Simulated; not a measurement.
# LaZn3P3 (P6_3/mmc): band gap by G0W0 on r2SCAN

Aim: the quasiparticle gap of LaZn3P3 (P6_3/mmc), starting from r2SCAN.

Main program and level: unnamed code; r2SCAN, then G0W0 on it, plane waves, PAW.

**What was measured.**

- Gap 0.4 eV: indirect optical gap from Kubelka-Munk plot (m=2); UV-Vis diffuse reflectance; powder (polycrystalline, solid-state reaction) (“Photoinduced Kondo effect in CeZn3P3”, 2015, arxiv:1509.04909).

Most raw output is cut from this account.

### Step 1. Set-up

Symmetry: P6_3/mmc, No. 194, hexagonal system. Conventional cell: a = 4.049 Å, b = 4.049 Å, c = 20.184 Å, α = 90.00°, β = 90.00°, γ = 120.00°. Nearest to La lie 6 P at 2.96 Å. Nearest to Zn lie 3 P at 2.34 Å. Nearest to Zn lie 4 P at 2.40 to 2.48 Å. Nearest to P lie 3 Zn at 2.48 Å and 3 La at 2.96 Å. Nearest to P lie 5 Zn at 2.34 to 2.40 Å. Farther neighbours are not listed.

Coordinates:

```cif
data_structure
_symmetry_space_group_name_H-M 'P6_3/mmc'
_symmetry_Int_Tables_number 194
_cell_length_a 4.0490
_cell_length_b 4.0490
_cell_length_c 20.1838
_cell_angle_alpha 90.000
_cell_angle_beta 90.000
_cell_angle_gamma 120.000
_cell_volume 286.57
loop_
_atom_site_label
_atom_site_type_symbol
_atom_site_symmetry_multiplicity
_atom_site_Wyckoff_symbol
_atom_site_fract_x
_atom_site_fract_y
_atom_site_fract_z
_atom_site_occupancy
La1 La 2 a 0.00000 0.00000 0.50000 1
Zn1 Zn 2 d 0.66667 0.33333 0.25000 1
Zn2 Zn 4 f 0.66667 0.33333 0.63116 1
P1 P 4 f 0.66667 0.33333 0.08964 1
P2 P 2 c 0.66667 0.33333 0.75000 1
```

The cell and positions are those that the Materials Project relaxed with its own functionals (PBE, PBE+U or r2SCAN), kept fixed. Spin-orbit coupling is left out unless a step names it.

### Step 2. Bands along the symmetry lines

Levels along a band path, at the cheap level, show where the edges lie and whether the meshes to come will hold them.

This step: DFT, r2SCAN, plane waves, PAW; PAW set soft_1.

input.yaml reads:

```yaml
crystal:
  lattice:
    - [4.049012186, 0.0, 0.0]
    - [-2.024506093, 3.5065474133, 0.0]
    - [0.0, 0.0, 20.18381147]
  atoms:
    - { symbol: La, position: [0.0, 0.0, 0.5] }
    - { symbol: La, position: [0.0, 0.0, 0.0] }
    - { symbol: Zn, position: [0.66666667, 0.33333333, 0.25] }
    - { symbol: Zn, position: [0.33333333, 0.66666667, 0.75] }
    - { symbol: Zn, position: [0.66666667, 0.33333333, 0.63115875] }
    - { symbol: Zn, position: [0.33333333, 0.66666667, 0.36884125] }
    - { symbol: Zn, position: [0.33333333, 0.66666667, 0.13115875] }
    - { symbol: Zn, position: [0.66666667, 0.33333333, 0.86884125] }
    - { symbol: P, position: [0.66666667, 0.33333333, 0.08963959] }
    - { symbol: P, position: [0.33333333, 0.66666667, 0.91036041] }
    - { symbol: P, position: [0.33333333, 0.66666667, 0.58963959] }
    - { symbol: P, position: [0.66666667, 0.33333333, 0.41036041] }
    - { symbol: P, position: [0.66666667, 0.33333333, 0.75] }
    - { symbol: P, position: [0.33333333, 0.66666667, 0.25] }
kpoints:
  mp_grid: { grid: [6, 6, 2] }
  band_path:
    path:
      - [[0.0, 0.0, 0.0], [0.5, 0.0, 0.0], [0.33333333, 0.33333333, 0.0], [0.0, 0.0, 0.0], [0.0, 0.0, 0.5], [0.5, 0.0, 0.5], [0.33333333, 0.33333333, 0.5], [0.0, 0.0, 0.5]]
      - [[0.5, 0.0, 0.5], [0.5, 0.0, 0.0]]
      - [[0.33333333, 0.33333333, 0.5], [0.33333333, 0.33333333, 0.0]]
    npoints: 10
hamiltonian:
  xc: r2scan
  pseudopotentials: { kind: paw, paw: { folder: soft_1 } }
scf:
  occupations: { method: fermi_dirac, width: 0.02 }
  n_extra_bands: 8
output:
  eigenvalues: true
  write_density: true
  write_potential: true
  elf: true
  volumetric_format: npy
```

Command:

```console
$ dft run input.yaml --threads 3 --pin off --max-ram 92160MiB --backend cuda --events-out ev --progress --plain --runs-dir out --devices 1 --max-vram 13GiB
```

Elapsed: 11 s, on 1 × NVIDIA H100 80GB HBM3 (shared by 6 runs) with 3 threads of AMD EPYC 7R13 (Zen 3), shared host; peak memory 1.5 GiB.

This step gave:

```yaml
filled_bands: 62
gap: 0.3793 eV
valence_top_at: Γ
conduction_bottom_at: M
least_direct_gap: 1.356 eV
```

The gap is indirect, with the least direct gap 0.98 eV higher.

The electronic bands at the labelled points (eV, zero at the top of the highest nominally filled band):

| point | band 59 | band 60 | band 61 | band 62 | band 63 | band 64 | band 65 | band 66 |
| --- | --- | --- | --- | --- | --- | --- | --- | --- |
| Γ | -0.19 | -0.19 | 0.00 | 0.00 | 1.36 | 1.39 | 1.69 | 1.76 |
| halfway | -1.26 | -1.05 | -0.90 | -0.68 | 0.86 | 1.04 | 1.87 | 1.98 |
| M | -1.45 | -1.31 | -1.28 | -1.10 | 0.38 | 0.58 | 1.91 | 1.91 |
| halfway | -2.06 | -1.87 | -1.56 | -1.22 | 0.96 | 1.25 | 1.99 | 2.09 |
| K | -2.26 | -2.11 | -1.70 | -1.70 | 1.83 | 1.83 | 1.94 | 1.94 |
| halfway | -1.48 | -1.27 | -1.27 | -0.87 | 1.23 | 1.52 | 1.56 | 1.66 |
| Γ | -0.19 | -0.19 | 0.00 | 0.00 | 1.36 | 1.39 | 1.69 | 1.76 |
| halfway | -0.16 | -0.16 | -0.03 | -0.03 | 1.36 | 1.38 | 1.70 | 1.74 |
| A | -0.09 | -0.09 | -0.09 | -0.09 | 1.37 | 1.37 | 1.71 | 1.71 |
| halfway | -1.17 | -1.17 | -0.78 | -0.78 | 0.96 | 0.96 | 1.91 | 1.91 |
| L | -1.36 | -1.36 | -1.23 | -1.23 | 0.50 | 0.50 | 1.98 | 1.98 |
| halfway | -2.08 | -2.08 | -1.34 | -1.34 | 1.11 | 1.11 | 2.03 | 2.03 |
| H | -2.29 | -2.29 | -1.70 | -1.70 | 1.74 | 1.74 | 2.06 | 2.06 |
| halfway | -1.52 | -1.52 | -0.99 | -0.99 | 1.32 | 1.32 | 1.67 | 1.67 |
| A | -0.09 | -0.09 | -0.09 | -0.09 | 1.37 | 1.37 | 1.71 | 1.71 |
| jump to L | -1.36 | -1.36 | -1.23 | -1.23 | 0.50 | 0.50 | 1.98 | 1.98 |
| halfway | -1.37 | -1.34 | -1.32 | -1.13 | 0.42 | 0.56 | 1.94 | 2.01 |
| M | -1.45 | -1.31 | -1.28 | -1.10 | 0.38 | 0.58 | 1.91 | 1.91 |
| jump to H | -2.29 | -2.29 | -1.70 | -1.70 | 1.74 | 1.74 | 2.06 | 2.06 |
| halfway | -2.27 | -2.16 | -1.70 | -1.70 | 1.77 | 1.77 | 2.02 | 2.02 |
| K | -2.26 | -2.11 | -1.70 | -1.70 | 1.83 | 1.83 | 1.94 | 1.94 |

Valence density in the ac plane at fractional y = 0.333, with atoms of Zn and P within 0.2 Å of it. It is the smooth field of the valence electrons, not physical close to the nuclei.

Ten steps, logarithmic in the rise over the least value, from '_' (0 e/Å³) to '@' (23 e/Å³), each cell a mean:
```
..........__________________
..........__________________
..............--##%%##==::..
____________..--##@@##++::..
____________....::::::....__
..______....::::::..::::::..
__________..::::::::::::::..
____________....::::::....__
____________::--%%@@%%++::..
..............::++**++--....
..........__________________
..........__________________
__........____............__
__________..::::::::::::::..
..______....::::::..::::::..
______________..........____
________________......______
............::--##@@%%++::..
..............--**%%##==....
____________________________
____________..............__
..______....::::::....::::..
__________....::::::::::::..
..........______......______
```
Columns run along a (4.0 Å), rows up along c (20.2 Å). Atoms in or near the plane, at fractional coordinates: Zn at (0.67, 0.25), Zn at (0.67, 0.63), Zn at (0.67, 0.87), P at (0.67, 0.09), P at (0.67, 0.41), P at (0.67, 0.75).

Electrostatic potential energy in the ac plane at fractional y = 0.333, with atoms of Zn and P within 0.2 Å of it. With pseudopotentials it is smooth inside the atoms' cores, unlike the true potential.

Ten even steps from '0' (-42 eV) to '9' (12 eV), each cell a mean:
```
88888999999999
99999999999999
99999985111379
99999974101379
99999999878899
99999974101379
99999986322489
99999998767899
99999973000169
99999986333589
99999999999999
88778899999999
88888999999999
99999985212479
99999985111379
99999999999999
99999999888999
99999974000279
99999985212479
99999999999999
99999999877899
99999973000268
99999986434589
88778899999999
```
Columns run along a (4.0 Å; values clipped at the 3rd and 97th percentile), rows up along c (20.2 Å). Atoms in or near the plane, at fractional coordinates: Zn at (0.67, 0.25), Zn at (0.67, 0.63), Zn at (0.67, 0.87), P at (0.67, 0.09), P at (0.67, 0.41), P at (0.67, 0.75).

### Step 3. The quasiparticle correction

Now the one-shot GW correction: screening in the RPA, then the self-energy of the levels asked for. This step takes PAW set soft_1 files.

This step: G0W0 on r2SCAN, plane waves, PAW; PAW set soft_1.

input.yaml, the sections that differ from step 2:

```yaml
kpoints:
  mp_grid: { grid: [6, 6, 2] }
scf:
  occupations: { method: fixed }
gw:
  n_empty_bands: 1077
  ecut_chi: 140.0
  qp_bands: [v4, c4]
  qp_kpoints: band_edges
  screening: { model: contour_deformation }
# crystal, hamiltonian: as in step 2
# output: removed
```

Wall time 4.1 min (1 × NVIDIA H100 80GB HBM3 (shared by 6 runs) with 3 threads); peak memory 7.1 GiB; 7.2 min of CPU time.

This step gave:

- bands summed: 1139
- RPA ε∞ on this mesh (eigenvalues): 11.02, 12.73, 12.73
- plane waves in the screening matrix: 1047
- q-points in the mesh: 72
- G0W0 gap on the mesh: 0.6390 eV
- k of the valence top: 0, 0, 0
- k of the conduction bottom: 0, -0.5, 0
- starting gap on the mesh: 0.3793 eV
- Z at the valence top: 0.7630
- Z at the conduction bottom: 0.7761
- least direct G0W0 gap on the computed points: 1.759 eV

The gap on the mesh goes from 0.38 eV to 0.64 eV, a correction of +0.26 eV. Between the two edge states, bare exchange in place of the xc potential would open the gap by 5.26 eV, and correlation takes back 5.00 eV.

Limits: finite bands, cutoff and mesh; f levels unsure; no spin-orbit coupling. v1 is the top filled band, c1 the lowest empty one. Levels before and after the correction, in eV, zero at the valence-band top of each column:

|  | conduction bottom | valence top |
| --- | --- | --- |
| Kohn-Sham | 0.38 | 0.00 |
| G0W0 | 0.64 | 0.00 |

|  | level | occupation | energy (eV) |
| --- | --- | --- | --- |
| Kohn-Sham | Γ v3 | 2 | -0.188 |
| Kohn-Sham | Γ v2-v1 | 2 | 0.000 |
| Kohn-Sham | Γ c1 | 0 | 1.356 |
| Kohn-Sham | Γ c2 | 0 | 1.389 |
| Kohn-Sham | Γ c3 | 0 | 1.695 |
| Kohn-Sham | (0 -0.5 0) v3 | 2 | -1.312 |
| Kohn-Sham | (0 -0.5 0) v2 | 2 | -1.278 |
| Kohn-Sham | (0 -0.5 0) v1 | 2 | -1.096 |
| Kohn-Sham | (0 -0.5 0) c1 | 0 | 0.379 |
| Kohn-Sham | (0 -0.5 0) c2 | 0 | 0.584 |
| Kohn-Sham | (0 -0.5 0) c3 | 0 | 1.912 |
| G0W0 | Γ v3 | 2 | -0.295 |
| G0W0 | Γ v2-v1 | 2 | 0.000 |
| G0W0 | Γ c1 | 0 | 1.769 |
| G0W0 | Γ c2 | 0 | 2.202 |
| G0W0 | Γ c3 | 0 | 3.045 |
| G0W0 | (0 -0.5 0) v3 | 2 | -1.283 |
| G0W0 | (0 -0.5 0) v2 | 2 | -1.220 |
| G0W0 | (0 -0.5 0) v1 | 2 | -1.120 |
| G0W0 | (0 -0.5 0) c1 | 0 | 0.639 |
| G0W0 | (0 -0.5 0) c2 | 0 | 0.858 |
| G0W0 | (0 -0.5 0) c3 | 0 | 3.202 |

Mean over the mesh in bins of 0.25 1/Å. Table of static inverse dielectric function, diagonal by length of q+G:

| length of q+G (Å⁻¹) | static inverse dielectric function, diagonal |
| --- | --- |
| 0.31 | 0.124 |
| 0.55 | 0.177 |
| 0.79 | 0.239 |
| 1.03 | 0.311 |
| 1.27 | 0.382 |
| 1.51 | 0.455 |
| 1.76 | 0.526 |
| 2.01 | 0.593 |
| 2.25 | 0.651 |
| 2.50 | 0.702 |
| 2.76 | 0.747 |
| 3.00 | 0.785 |
| 3.25 | 0.820 |
| 3.50 | 0.851 |
| 3.75 | 0.877 |
| 4.00 | 0.900 |
| 4.25 | 0.919 |
| 4.50 | 0.934 |
| 4.75 | 0.946 |
| 5.00 | 0.957 |
| 5.25 | 0.965 |
| 5.50 | 0.972 |
| 5.75 | 0.978 |
| 5.97 | 0.982 |

How the two edges are built up, in eV (the quasiparticle level is the starting level plus Σx plus Σc less Vxc):

| run | edge | start | Σx | Σc | Vxc | Z | QP |
| --- | --- | --- | --- | --- | --- | --- | --- |
| G0W0 | valence top | 8.66 | -19.92 | 1.51 | -18.08 | 0.76 | 8.34 |
| G0W0 | conduction bottom | 9.04 | -9.44 | -3.49 | -12.87 | 0.78 | 8.98 |

### Step 4. What spin-orbit coupling does to the gap

Spin-orbit coupling can split or shift the edges; a non-collinear run measures by how much.

This step: DFT, r2SCAN with spin-orbit coupling, plane waves, PAW; PAW set soft_1.

Edit input.yaml of step 3 so:

```diff
@@ -22,12 +22,21 @@
   mp_grid: { grid: [6, 6, 2] }
+  band_path:
+    path:
+      - [0.0, 0.0, 0.0]
+      - [0.5, 0.0, 0.0]
+      - [0.33333333, 0.33333333, 0.0]
+      - [0.0, 0.0, 0.5]
+      - [0.5, 0.0, 0.5]
+      - [0.33333333, 0.33333333, 0.5]
+    npoints: 1
 hamiltonian:
   xc: r2scan
-  pseudopotentials: { kind: paw, paw: { folder: soft_1 } }
+  pseudopotentials: { kind: paw_fr, paw: { folder: soft_1 } }
 scf:
-  occupations: { method: fixed }
-gw:
-  n_empty_bands: 1077
-  ecut_chi: 140.0
-  qp_bands: [v4, c4]
-  qp_kpoints: band_edges
-  screening: { model: contour_deformation }
+  occupations: { method: fermi_dirac, width: 0.02 }
+  n_extra_bands: 16
+magnetization:
+  noncollinear: true
+  spin_orbit: true
+output:
+  eigenvalues: true
```

It took 23 s on 1 × NVIDIA H100 80GB HBM3 (shared by 6 runs) with 3 threads; peak memory 1.7 GiB.

This step gave:

```
gap                  : 0.3639 eV
valence top at       : Γ
conduction bottom at : M
least direct gap     : 1.339 eV
```

The gap stands −0.02 eV against r2SCAN.

With spin-orbit coupling the r2SCAN gap goes from 0.379 eV to 0.364 eV, a change of −0.015 eV, read at the same corners and edge points and on the mesh. Added to the G0W0 gap, 0.639 eV, it gives 0.624 eV.

### Step 5. Outcome

| Item | Value |
| --- | --- |
| r2SCAN gap | 0.38 eV, indirect |
| G0W0 gap on the mesh | 0.64 eV, from k = Γ to k = (0.000, -0.500, 0.000) |
| with the spin-orbit change | 0.62 eV |
| GW settings | 6×6×2 mesh, 1077 empty bands, screening to 140 eV, PAW set soft_1 files |
| known limits | not at the basis limit; f levels unsure |

In words: G0W0 changes the gap by +0.26 eV, from 0.38 eV to 0.64 eV on the mesh: the valence edge shifts by −0.32 eV and the conduction edge by −0.06 eV on the run's own scale. Z is 0.76 and 0.78 at the edges, as usual for well-defined quasiparticles. The GW step took 4.1 min, about 23 times the 11 s of the r2SCAN step. The run is at finite bands, cutoff and mesh; with a second rung (562 bands and 84 eV gave 0.61 eV, 1139 bands and 140 eV 0.64 eV), a line in one over the bands estimates the limit at 0.67 eV on this mesh. Against experiment, by G0W0@r2SCAN with the spin-orbit change: the gap of 0.62 eV lies +0.22 eV from the measured 0.4 eV (indirect, 2015). The step to the limit would move the fundamental gap by +0.03 eV. The calculation has static nuclei and no excitons; a measured gap holds zero-point and thermal motion, which mostly lowers it. Empty 4f levels lie among the conduction bands. Their place in the start is unsure; it enters the screening, and the edge itself where they lie low.

[Paths, hosts, dates, memory and timing lines, banners, echoed tables and standing remarks are left out of the program output.]

[Logs are printed without paths, hosts, clocks, repeated set-up lines and the standing remarks that a program may print on its own settings, such as how far it seeks lower states.]

[Runs of the session that timed out or met a known fault of the program may be left out.]

[Cells called generated may have been cut or substituted from an entry of the Crystallography Open Database or the Materials Project.]

[Hosts, paths, dates, database ids (printed as entryN), source tags and the programs' standing remarks are cut or masked in the printed files.]
